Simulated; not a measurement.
# Angle-resolved view of the (100) face of fcc Ir (6-atom slab)

Aim: the bands that angle-resolved photoemission would see on the (100) face of fcc Ir (6-atom slab), and the vacuum level. Spin–orbit coupling is left out of the bands unless a step names it.

Program: an electronic-structure code. Level of theory: DFT, PBEsol, plane-wave PAW, scalar-relativistic; PAW set soft_1. Results are calculated unless marked as measured.

The database entry behind the starting cell differs from later determinations by our own check (0.1 to 0.3 % short, probably kX units), so it need not match the best structure at ambient conditions.

### Step 1. Starting point

Symmetry: Fm-3m, No. 225, cubic system. Conventional cell: a = 3.831 Å, b = 3.831 Å, c = 3.831 Å, α = 90.00°, β = 90.00°, γ = 90.00°. Ir has 12 Ir at 2.71 Å nearest.

Structure file:

```cif
data_structure
_symmetry_space_group_name_H-M 'P 1'
_symmetry_Int_Tables_number 1
_cell_length_a 2.7091
_cell_length_b 2.7091
_cell_length_c 2.7091
_cell_angle_alpha 60.000
_cell_angle_beta 60.000
_cell_angle_gamma 60.000
_cell_volume 14.06
loop_
_atom_site_label
_atom_site_type_symbol
_atom_site_fract_x
_atom_site_fract_y
_atom_site_fract_z
_atom_site_occupancy
Ir1 Ir 0.00000 0.00000 0.00000 1
```

### Step 2. The crystal that the slab is cut from

The crystal itself, as given and without relaxation, is the reference for what the surface changes.

The input, input.yaml:

```yaml
crystal:
  lattice:
    - [0.0, 1.9156, 1.9156]
    - [1.9156, 0.0, 1.9156]
    - [1.9156, 1.9156, 0.0]
  atoms:
    - { symbol: Ir, position: [0.0, 0.0, 0.0] }
kpoints:
  mp_grid: { grid: [10, 10, 10] }
scf:
  occupations: { method: fermi_dirac, width: 0.05 }
  n_extra_bands: 4
hamiltonian:
  xc: pbesol
  pseudopotentials: { kind: paw, paw: { folder: soft_1 }, xc_functional: pbe }
output:
  forces: true
  stress: true
```

Run with:

```console
$ dft run input.yaml --threads 4 --pin off --max-ram 22528MiB --backend cpu --events-out ev --progress --plain --runs-dir out
```

Numbers of over 12 decimals in the logs are rounded to 6 here.

The log of the run:

```text
scf.n_extra_bands = 4 over 9 filled bands (N_el = 17.0): the run solves 13 bands
Engine: dft, aarch64-unknown-linux-gnu
Pseudopotentials: kind: paw
Pseudopotential: Ir, paw, valence charge 17, recommended cutoff 420 eV (normal), soft_1/Ir.paw
Functional definition: PBEsol
  exchange = pbesol_x
  correlation = pbesol_c
Crystal: 1 atoms, lattice volume = 14.059 Å³
Basis set: ecut = 420 eV, 283 PW (Γ), exchange–correlation on 40×40×40 points (8 copies of the dense FFT grid, shifted against one another)
Bands: 13, of which v1, the nominal top of the filled ones, is band 9 counted from 1 (8 counted from 0)
Symmetry: 48 space group operations
Space group: Fm-3m (ITA 225), of the structure as read, at distance tolerance 2.4e-5 Å
k-points: 47 of 1000
Non-local potential: Ir, projectors of the file, l = 0: 3, l = 1: 2, l = 2: 2, l = 3: 1
PAW form: soft (Blöchl's): semilocal exchange-correlation on the pseudo side does not see the compensation charge
PAW frozen core: Ir, regenerated for the run's functional, and the local potential with it (the file was generated under x = pbe(κ = 0.804, μ = 0.219515), c = pbe(β = 0.066725))
PAW one-centre angular grid: Ir, 590 points (default); XC on 64 Gauss nodes
Initial density: superposition of atomic densities (chi_scale 0.1, normalization cell)
Initial wavefunctions: pseudopotential atomic-orbital guess
Functional: x = pbesol(κ = 0.804, μ = 0.123457), c = pbesol(β = 0.046)
SCF iter   1: F=—  HF=-11800.558853 eV  |F-HF|=—  |Δ(HF+E_count)|=         —  Δρ=5.42e-2  dr2=2.92e-1  ethr=3.10e-3  ⟨swp⟩=5.2  Hψ=3155  notcnv=0
preconditioner: auto → none  [metal: Δε(μ)=0.030 eV  Ē_g=14.265 eV  σ=0.050 eV  W_gap=0.15  n_scr=0 (ndim 8)  ℏωp=29.7 eV  f_vac=0.000  D(μ)=1.04/eV (n_scr^D=14)]
SCF iter   2: F=—  HF=-11800.455909 eV  |F-HF|=—  |Δ(HF+E_count)|=   1.03e-1  Δρ=1.73e-2  dr2=8.82e-3  ethr=1.72e-3  ⟨swp⟩=2.5  Hψ=1334  notcnv=0  defer=3
SCF iter   3: F=—  HF=-11800.453036 eV  |F-HF|=—  |Δ(HF+E_count)|=   2.87e-3  Δρ=7.79e-3  dr2=1.87e-3  ethr=5.19e-5  ⟨swp⟩=1.1  Hψ=636  notcnv=0  defer=3
SCF iter   4: F=—  HF=-11800.452344 eV  |F-HF|=—  |Δ(HF+E_count)|=   6.92e-4  Δρ=2.10e-4  dr2=1.90e-6  ethr=1.10e-5  ⟨swp⟩=1.0  Hψ=608  notcnv=0  defer=3
SCF iter   5: F=—  HF=-11800.452341 eV  |F-HF|=—  |Δ(HF+E_count)|=   2.56e-6  Δρ=3.44e-5  dr2=8.16e-8  ethr=5.88e-10  ⟨swp⟩=4.8  Hψ=2136  notcnv=0
SCF iter   6: F=-11800.452341 eV  HF=-11800.452341 eV  |F-HF|=2.96e-10  |Δ(HF+E_count)|=   2.56e-8  Δρ=2.47e-6  dr2=4.76e-10  ethr=4.80e-10  ⟨swp⟩=2.1  Hψ=2211  notcnv=0
SCF 1 converged in 6 iterations: F = -11800.452341 eV  dr2 = 4.76e-10
  greatest PAW one-centre occupation: 1.000 electrons in one spin orbital (limit 2), on the Ir atom at site 0 (counted from 0), in its partial waves of l = 0
SCF converged after 6 iterations
Free energy (F): -11800.452341 eV
Harris-Foulkes:  -11800.452341 eV  (|F-HF|=2.96e-10)
Internal energy: -11800.443490 eV  (E = F + TS)
E sigma→0 (E₀):  -11800.447915 eV
Entropy (-TS):   -0.008851 eV (-8.851 meV/atom)
Fermi energy:    25.912003 eV
--- Per-component energies (eV) ---
  E_band       = -83.013722
  E_kinetic    = 540.436901
  E_local      = -1092.761499  (includes V_loc(G=0)·N_el)
  E_nonlocal   = 193.038620
  E_hartree    = 407.950914
  E_xc         = -229.354422
  E_vxc        = -256.803392  (∫ρ·V_xc dr)
  E_paw        = -9129.952339  (= ΣΔE_a)
  E_vpaw       = -282.825731  (= ΣTr[D̂ρ^β])
  E_aug_tail   = 0.000362  (compensation charges beyond the density's cutoff)
  E_ewald      = -2490.067375
  E_core_change = 0.265348  (= ΣΔE_core)
  E_smearing   = -0.008851  (= −TS)
  E_closure    = 0.000000  (closes the sum)
  Σ components = -11800.452341   (vs F -11800.452341, Δ=0.00e0)
--- Forces (eV/Å), atoms counted from 1 ---
  atom   1  Ir    -0.00000000    -0.00000000    -0.00000000
  max |Σ_I F_I| component: 2.16e-32 eV/Å
--- Stress (GPa, compression-positive) ---
       -0.241194      -0.000000       0.000000
       -0.000000      -0.241194      -0.000000
       -0.000000      -0.000000      -0.241194
  P = ⅓ Tr σ = -0.2412 GPa (-2.412 kbar)
```

It took 0.41 s on 4 threads of Arm Neoverse V1, shared host; peak memory 0.25 GiB.

Reading the cycles: dr2 is the Hartree energy of the density residual (eV), the measure of convergence; HF is the Harris–Foulkes estimate of the energy, which meets the free energy F at convergence.

Numbers from this step:

```yaml
free_energy: -11800.4523 eV
energy_at_zero_smearing: -11800.4479 eV
smearing_term_ts: 0.008851 eV
fermi_energy: 25.91 eV
symmetry_operations: 48
pressure: -0.2412 GPa
```

The run ends at a pressure of -0.24 GPa.

### Step 3. Relaxation

System of this step: Ir. The cell holds 6 atoms: 6 Ir. Its edges and angles: a = 2.709 Å, b = 3.831 Å, c = 22.578 Å, α = 90.0°, β = 90.0°, γ = 135.0°. It derives from Ir. How the cell was made: stoichiometric; both faces alike. Regions: L1, 1 atom (1 Ir); L2, 1 atom (1 Ir); L3, 1 atom (1 Ir); mid, 1 atom (1 Ir); rest, 2 atoms (2 Ir). Vacuum lies along c.

Levels and vacuum steps follow bond lengths, so the atoms are relaxed first. 2 atoms are held to stand for the bulk.

The input, input.yaml:

```yaml
crystal:
  lattice:
    - [2.7090675001, 0.0, 0.0]
    - [-2.7090675001, 2.7090675001, 0.0]
    - [0.0, 0.0, 22.578]
  atoms:
    - { symbol: Ir, position: [1.0, 1.0, 0.712109133] }
    - { symbol: Ir, position: [1.0, 0.5, 0.62726548] }
    - { symbol: Ir, position: [1.0, 1.0, 0.542421827] }
    - { symbol: Ir, position: [1.0, 0.5, 0.457578173] }
    - { symbol: Ir, position: [1.0, 1.0, 0.37273452] }
    - { symbol: Ir, position: [1.0, 0.5, 0.287890867] }
kpoints:
  mp_grid: { grid: [16, 16, 1] }
scf:
  occupations: { method: fermi_dirac, width: 0.05 }
  n_extra_bands: 8
hamiltonian:
  xc: pbesol
  pseudopotentials: { kind: paw, paw: { folder: soft_1 }, xc_functional: pbe }
output:
  forces: true
  write_potential: true
  volumetric_format: []
relax:
  f_tol: 0.03
  max_steps: 45
  constraints: [{ sites: [2, 3] }]
```

The log of the run:

```text
[...]
Crystal: 6 atoms, lattice volume = 165.701 Å³
Basis set: ecut = 420 eV, 3271 PW (Γ), exchange–correlation on 40×54×320 points (8 copies of the dense FFT grid, shifted against one another)
Bands: 59, of which v1, the nominal top of the filled ones, is band 51 counted from 1 (50 counted from 0)
Symmetry: 16 space group operations
[...]
k-points: 45 of 256
[...]
iter 1 solved again at ethr=3.04e-3 eV; its pass at ethr=3.10e-3 eV (dr2=3.10e0 eV) is discarded
[...]
SCF iter   8: F=-70799.547903 eV  HF=-70799.547913 eV  |F-HF|=1.02e-5  |Δ(HF+E_count)|=   4.22e-6  Δρ=5.67e-5  dr2=1.43e-5  ethr=2.21e-8  ⟨swp⟩=14.0  Hψ=28102  notcnv=0
SCF 1 converged in 8 iterations: F = -70799.547903 eV  dr2 = 1.43e-5
  Residual-converged pass: ⟨swp⟩=1.0  Hψ=2836  notcnv=0  max |occ|·‖R‖ = 7.1e-9 eV (tolerance 1.0e-8 eV)  dr2=1.43e-5  dr2_onsite=2.00e-7  max |Δocc| = 1.9e-10
[...]
relax step   1: F+E_penalty+E_count = -70799.54790288 eV  Δ(F+E_penalty+E_count) = +0.000e0 eV  max|allowed force component| = 1.084e0 eV/Å  Δτ_max = 0.0000 Å  (8 SCF iters, dr2 threshold 2.25e-5 eV, accepted)
[...]
SCF iter   6: F=-70799.515497 eV  HF=-70799.515498 eV  |F-HF|=9.64e-7  |Δ(HF+E_count)|=   2.41e-5  Δρ=6.16e-5  dr2=1.30e-5  ethr=4.35e-8  ⟨swp⟩=14.7  Hψ=29594  notcnv=0
SCF 2 converged in 6 iterations: F = -70799.515497 eV  dr2 = 1.30e-5
relax step   2: F+E_penalty+E_count = -70799.51549688 eV  Δ(F+E_penalty+E_count) = +3.241e-2 eV  max|allowed force component| = 1.550e0 eV/Å  Δτ_max = 0.1949 Å  (6 SCF iters, dr2 threshold 7.34e-5 eV, rejected (line search))
[...]
SCF iter   1: F=—  HF=-70799.686745 eV  |F-HF|=—  |Δ(HF+E_count)|=         —  Δρ=8.13e-3  dr2=6.68e-1  ethr=5.97e-4  ⟨swp⟩=1.8  Hψ=9206  notcnv=0  defer=17
eigensolver tolerance schedule calibrated: the retry pair's looser diagonalisation under-reported the residual by θ = 0.09 (0.12/decade); ethr = c·dr2/N_el runs at the constant in force after the calibration composes with the one it found (an armed cap, an earlier calibration), c = 6.7e-2
[...]
SCF iter   2: F=—  HF=-70799.668364 eV  |F-HF|=—  |Δ(HF+E_count)|=   1.84e-2  Δρ=2.98e-3  dr2=1.85e-2  ethr=4.37e-4  ⟨swp⟩=2.0  Hψ=3995  notcnv=0  defer=17
[...]
SCF iter   8: F=-70799.663076 eV  HF=-70799.663076 eV  |F-HF|=1.15e-7  |Δ(HF+E_count)|=   1.49e-7  Δρ=3.72e-6  dr2=5.33e-8  ethr=6.55e-11  ⟨swp⟩=10.2  Hψ=23163  notcnv=0
SCF 3 converged in 8 iterations: F = -70799.663076 eV  dr2 = 5.33e-8
relax step   3: F+E_penalty+E_count = -70799.66307598 eV  Δ(F+E_penalty+E_count) = -1.152e-1 eV  max|allowed force component| = 2.101e-1 eV/Å  Δτ_max = 0.0957 Å  (8 SCF iters, accepted)
[...]
relax step   4: F+E_penalty+E_count = -70799.66552619 eV  Δ(F+E_penalty+E_count) = -2.450e-3 eV  max|allowed force component| = 1.348e-2 eV/Å  Δτ_max = 0.0092 Å  (4 SCF iters, dr2 threshold 2.76e-6 eV, accepted)
[...]
SCF iter   4: F=-70799.665527 eV  HF=-70799.665527 eV  |F-HF|=1.11e-8  |Δ(HF+E_count)|=   2.72e-9  Δρ=1.97e-6  dr2=1.92e-8  ethr=9.80e-11  ⟨swp⟩=12.0  Hψ=21890  notcnv=0
SCF 5 converged in 4 iterations: F = -70799.665527 eV  dr2 = 1.92e-8
relax step   5: F+E_penalty+E_count = -70799.66552747 eV  Δ(F+E_penalty+E_count) = -1.280e-6 eV  max|allowed force component| = 1.369e-2 eV/Å  Δτ_max = 0.0000 Å  (4 SCF iters, accepted)
NSCF: frozen V_eff on 45 k-points
the band table was solved once a step of the walk had ended and its energy, with any forces and stress, was formed, with the checks that follow a solve (11679 applications of the Hamiltonian). They found nothing against the state; the energy, forces and stress were not computed again (output.eigenvalues in the input reference)
WARN: The output density's exchange-correlation potential varies sharply where the density is thin. Do not read a vacuum level from v_tot or v_xc, or from such a field of the output density. On a cell that repeats whose density bears no net charge and no dipole along the vacuum's axis use v_es (v_loc + v_h of the components); under efield.dipole_correction with no amplitude use v_es + v_field, which holds any externa [...]
SCF converged after 4 iterations
Free energy (F): -70799.665527 eV
[...]
Internal energy: -70799.611773 eV  (E = F + TS)
E sigma→0 (E₀):  -70799.638650 eV
Entropy (-TS):   -0.053754 eV (-8.959 meV/atom)
Fermi energy:    10.313018 eV
[...]
--- Forces (eV/Å), atoms counted from 1 ---
  atom   1  Ir     0.00000000     0.00000000    -0.00100386
  atom   2  Ir     0.00000000     0.00000000     0.01368741
  atom   3  Ir     0.00000000     0.00000000     0.10580355
  atom   4  Ir     0.00000000    -0.00000000    -0.10580355
  atom   5  Ir     0.00000000     0.00000000    -0.01368741
  atom   6  Ir     0.00000000     0.00000000     0.00100386
  max |Σ_I F_I| component: 5.42e-18 eV/Å
--- Band table (eV; the first three rows and the last of 45) ---
  k-point 0: bands = [... 47 lower, 9.2019, 9.4358, 9.6153, 9.6153, 10.0135, 10.7285, 10.9125, 10.9125, ... 4 higher]
  k-point 1: bands = [... 47 lower, 9.1388, 9.3934, 9.4240, 10.0860, 10.2032, 10.2119, 10.4097, 10.8985, ... 4 higher]
  k-point 2: bands = [... 47 lower, 9.1690, 9.1721, 9.2920, 9.6902, 9.7386, 10.0865, 10.3232, 10.9616, ... 4 higher]
  k-point 44: bands = [... 47 lower, 11.0514, 11.7231, 11.7231, 11.8870, 11.8870, 12.5104, 12.5104, 13.2035, ... 4 higher]
--- Relaxed structure (5 steps of the walk, 4 accepted, 0 SCFs on fresh bases) ---
  F+E_penalty+E_count = -70799.66552747 eV   max|allowed force component| = 1.369e-2 eV/Å
  atoms:
    - { symbol: Ir, position: [1.0, 1.0, 0.708057] }
    - { symbol: Ir, position: [1.0, 0.5, 0.627766] }
    - { symbol: Ir, position: [1.0, 1.0, 0.542421827] }
    - { symbol: Ir, position: [1.0, 0.5, 0.457578] }
    - { symbol: Ir, position: [1.0, 1.0, 0.372234] }
    - { symbol: Ir, position: [1.0, 0.5, 0.291943] }
```

Run time: 30 s. Hardware: 4 threads; peak memory 0.72 GiB.

Step by step:

```
step  energy less that of the first step (eV)  largest force component (eV/Å)
   1                                   0.0000                          1.0839
   2                                   0.0324                          1.5500
   3                                  -0.1152                          0.2101
   4                                  -0.1176                          0.0135
   5                                  -0.1176                          0.0137
```

Relaxation step 2 was tried and not accepted.

Forces are held to the 16 operations that the run works with; a distortion that breaks them can't arise in this run.

The atoms that moved most (Å):

```
atom     dx     dy      dz  length
 Ir6  0.000  0.000   0.091   0.091
 Ir1  0.000  0.000  -0.091   0.091
 Ir2  0.000  0.000   0.011   0.011
 Ir5  0.000  0.000  -0.011   0.011
```

The relaxed structure:

```xyz
6
Lattice="2.7091 0.0000 0.0000 -2.7091 2.7091 0.0000 0.0000 0.0000 22.5780" Properties=species:S:1:pos:R:3
Ir    0.0000    2.7091   15.9865
Ir    1.3545    1.3545   14.1737
Ir    0.0000    2.7091   12.2468
Ir    1.3545    1.3545   10.3312
Ir    0.0000    2.7091    8.4043
Ir    1.3545    1.3545    6.5915
```

This step gave:

| Property | Result |
| --- | --- |
| free energy | -70799.6655 eV |
| energy at zero smearing | -70799.6387 eV |
| smearing term TS | 0.05375 eV |
| Fermi energy | 10.31 eV |
| symmetry operations | 16 |
| work function, upper face | 5.687 eV |
| work function, lower face | 5.687 eV |

The relaxation ends 20 meV an atom lower, with a largest force component of 0.014 eV/Å on the free atoms.

### Step 4. Bands by layer

The main run: bands along the zone's path, each state's share in the top and middle regions, the DOS and the planar potential.

The input, input.yaml:

```yaml
crystal:
  lattice:
    - [2.7090675001, 0.0, 0.0]
    - [-2.7090675001, 2.7090675001, 0.0]
    - [0.0, 0.0, 22.578]
  atoms:
    - { symbol: Ir, position: [1.0, 1.0, 0.7080574369] }
    - { symbol: Ir, position: [1.0, 0.5, 0.6277659428] }
    - { symbol: Ir, position: [1.0, 1.0, 0.542421827] }
    - { symbol: Ir, position: [1.0, 0.5, 0.457578173] }
    - { symbol: Ir, position: [1.0, 1.0, 0.3722340572] }
    - { symbol: Ir, position: [1.0, 0.5, 0.2919425631] }
kpoints:
  mp_grid: { grid: [20, 20, 1] }
scf:
  occupations: { method: fermi_dirac, width: 0.05 }
  n_extra_bands: 8
hamiltonian:
  xc: pbesol
  pseudopotentials: { kind: paw, paw: { folder: soft_1 }, xc_functional: pbe }
output:
  forces: true
  write_potential: true
  volumetric_format: []
  dos:
    projected: true
    de: 0.05
    e_range: [-30, 12]
    method: { smearing: { sigma: 0.15, scheme: gaussian } }
  eigenstates:
    kpoints:
      - [0.5, 0.0, 0.0]
      - [0.45833333, 0.0, 0.0]
      - [0.41666667, 0.0, 0.0]
      - [0.375, 0.0, 0.0]
      - [0.33333333, 0.0, 0.0]
      - [0.29166667, 0.0, 0.0]
      # [... 29 more points ...]
      - [0.05555556, 0.05555556, 0.0]
      - [0.02777778, 0.02777778, 0.0]
    e_range: [-8.0, 4.0]
    unfold:
      supercell_matrix: [[1, 0, 0], [0, 1, 0], [0, 0, 1]]
      layers:
        axis: 3
        edges: [0.114779, 0.414906, 0.415006, 0.584994, 0.585094, 0.885221]
```

The log of the run:

```text
[...]
Crystal: 6 atoms, lattice volume = 165.701 Å³
Basis set: ecut = 420 eV, 3271 PW (Γ), exchange–correlation on 40×54×320 points (8 copies of the dense FFT grid, shifted against one another)
Bands: 59, of which v1, the nominal top of the filled ones, is band 51 counted from 1 (50 counted from 0)
Symmetry: 16 space group operations
[...]
k-points: 66 of 400
[...]
SCF iter  10: F=-70799.677320 eV  HF=-70799.677320 eV  |F-HF|=3.48e-8  |Δ(HF+E_count)|=   2.41e-7  Δρ=6.55e-6  dr2=7.10e-8  ethr=9.80e-11  ⟨swp⟩=14.8  Hψ=36686  notcnv=0
SCF 1 converged in 10 iterations: F = -70799.677320 eV  dr2 = 7.10e-8
[...]
SCF converged after 10 iterations
Free energy (F): -70799.677320 eV
[...]
Internal energy: -70799.630720 eV  (E = F + TS)
E sigma→0 (E₀):  -70799.654020 eV
Entropy (-TS):   -0.046600 eV (-7.767 meV/atom)
Fermi energy:    10.312355 eV
[...]
--- Forces (eV/Å), atoms counted from 1 ---
  atom   1  Ir     0.00000000     0.00000000    -0.02973994
  atom   2  Ir     0.00000000     0.00000000     0.06592332
  atom   3  Ir     0.00000000     0.00000000     0.01901092
  atom   4  Ir     0.00000000     0.00000000    -0.01901092
  atom   5  Ir     0.00000000     0.00000000    -0.06592332
  atom   6  Ir     0.00000000     0.00000000     0.02973994
  max |Σ_I F_I| component: 0.00e0 eV/Å
--- Band table (eV; the first three rows and the last of 66) ---
  k-point 0: bands = [... 47 lower, 9.2122, 9.4419, 9.6161, 9.6161, 10.0214, 10.7356, 10.9108, 10.9108, ... 4 higher]
  k-point 1: bands = [... 47 lower, 9.1385, 9.4358, 9.4550, 9.9871, 10.1671, 10.3553, 10.4925, 11.0534, ... 4 higher]
  k-point 2: bands = [... 47 lower, 9.1550, 9.2609, 9.3751, 9.8321, 9.9813, 10.2052, 10.3182, 10.8891, ... 4 higher]
  k-point 65: bands = [... 47 lower, 11.0552, 11.7351, 11.7351, 11.9039, 11.9039, 12.4976, 12.4976, 13.2071, ... 4 higher]
```

It took 20 s on 4 threads; peak memory 0.79 GiB; 79 s of CPU time.

This step gave:

| Property | Result |
| --- | --- |
| free energy | -70799.6773 eV |
| energy at zero smearing | -70799.6540 eV |
| smearing term TS | 0.04660 eV |
| zero of energy | Fermi level |
| share of occupied states in no projected shell | 0.0213 of the occupied states in the window |
| DOS at the Fermi level | 5.641 states/eV/cell |
| work function, upper face | 5.683 eV |
| work function, lower face | 5.683 eV |

A(k,E), total over k along the path and E. Zero: Fermi level.

Values in eV⁻¹, 12 rows by 16 columns, each cell a mean:
```
4.9 2.6 1.9 3.5 4.6 3.5 4.9 3.6 3.4 3.1 4.2 2.8 3.5 4.6 3.5 4.9
4.3 3.7 2.3 3.5 3.3 2.9 2.9 2.6 2.8 3.2 2.3 3.1 3.8 3.3 2.9 2.9
1.8 4.9 3.6 4.6 4.2 4.1 3.2 3.5 3.4 4.3 3.0 3.4 4.2 4.2 4.1 3.2
3.2 5.2 4.0 4.5 5.3 3.1 1.7 1.5 3.2 5.3 2.5 3.5 4.8 5.3 3.1 1.7
1.3 2.4 5.5 4.1 3.4 3.7 3.2 3.1 3.9 2.0 4.3 3.5 3.8 3.4 3.7 3.2
0.5 1.3 3.9 3.0 3.2 4.7 4.1 3.9 2.4 1.6 2.4 5.3 3.1 3.2 4.7 4.1
2.1 2.0 3.1 5.3 4.8 6.5 7.2 5.9 3.4 2.7 4.0 4.0 5.4 4.8 6.5 7.2
0.5 3.0 2.9 1.9 1.9 3.2 4.9 5.8 3.7 1.9 3.0 4.0 2.0 1.9 3.2 4.9
2.5 3.6 4.7 1.5 1.4 1.9 1.4 1.8 3.8 3.8 3.6 3.4 1.6 1.4 1.9 1.4
2.9 4.5 4.6 1.6 1.3 1.5 1.6 2.1 3.8 4.0 3.4 3.2 1.6 1.3 1.5 1.6
4.2 4.3 2.0 3.3 2.5 2.9 1.5 1.3 3.6 5.1 4.5 2.4 3.2 2.5 2.9 1.5
4.3 1.9 1.1 2.6 3.1 1.7 2.3 2.8 2.0 1.7 1.8 1.6 2.5 3.1 1.7 2.3
```
Columns: k along the path (Å⁻¹) from 0 to 6.55 (not evenly spaced); rows upwards: E (eV) from -7.7 to 1.19.

A(k,E), top over k along the path and E. Zero: Fermi level.

Values in eV⁻¹, 12 rows by 16 columns, each cell a mean:
```
1.54 0.94 0.69 1.36 1.84 1.26 1.76 1.25 1.08 0.99 1.24 1.00 1.35 1.84 1.26 1.76
1.71 1.20 0.90 1.24 1.04 1.06 1.14 0.97 0.84 1.04 0.81 1.09 1.31 1.04 1.06 1.14
0.65 1.86 1.26 1.54 1.41 1.39 1.02 1.21 1.37 1.68 1.25 1.26 1.41 1.41 1.39 1.02
0.96 1.79 1.50 1.62 1.88 1.01 0.58 0.56 1.23 2.00 0.93 1.15 1.71 1.88 1.01 0.58
0.44 0.79 1.64 1.30 1.04 1.42 1.04 0.99 1.39 0.62 1.57 1.22 1.23 1.04 1.42 1.04
0.18 0.39 1.46 0.97 1.08 1.83 1.51 1.38 0.83 0.47 0.79 1.92 1.01 1.08 1.83 1.51
0.67 0.66 1.10 1.73 1.50 1.86 2.50 2.11 1.02 0.80 1.13 1.31 1.75 1.50 1.86 2.50
0.18 1.02 0.91 0.63 0.68 0.89 1.33 1.67 1.14 0.65 0.89 1.17 0.64 0.68 0.89 1.33
0.83 1.21 1.43 0.41 0.36 0.60 0.39 0.50 1.34 1.34 1.32 1.07 0.43 0.36 0.60 0.39
1.11 1.56 1.58 0.49 0.40 0.50 0.54 0.71 1.29 1.43 1.21 1.12 0.51 0.40 0.50 0.54
1.49 1.29 0.56 1.28 0.97 1.13 0.56 0.47 1.11 1.49 1.36 0.77 1.24 0.97 1.13 0.56
1.18 0.48 0.38 0.76 1.06 0.46 0.83 0.95 0.51 0.42 0.44 0.50 0.74 1.06 0.46 0.83
```
Columns: k along the path (Å⁻¹) from 0 to 6.55 (not evenly spaced); rows upwards: E (eV) from -7.7 to 1.19.

(Continued in part 2 of 3.)

[Logs are printed without paths, hosts, clocks, repeated set-up lines and the standing remarks that a program may print on its own settings, such as how far it seeks lower states.]

[Hosts, paths, dates, database ids (printed as entryN), source tags and the programs' standing remarks are cut or masked in the printed files.]

[Maps of the electrostatic potential energy from the program leave out the sawtooth potential of an applied field or a dipole correction, so their vacuum need not be flat; work functions include it.]
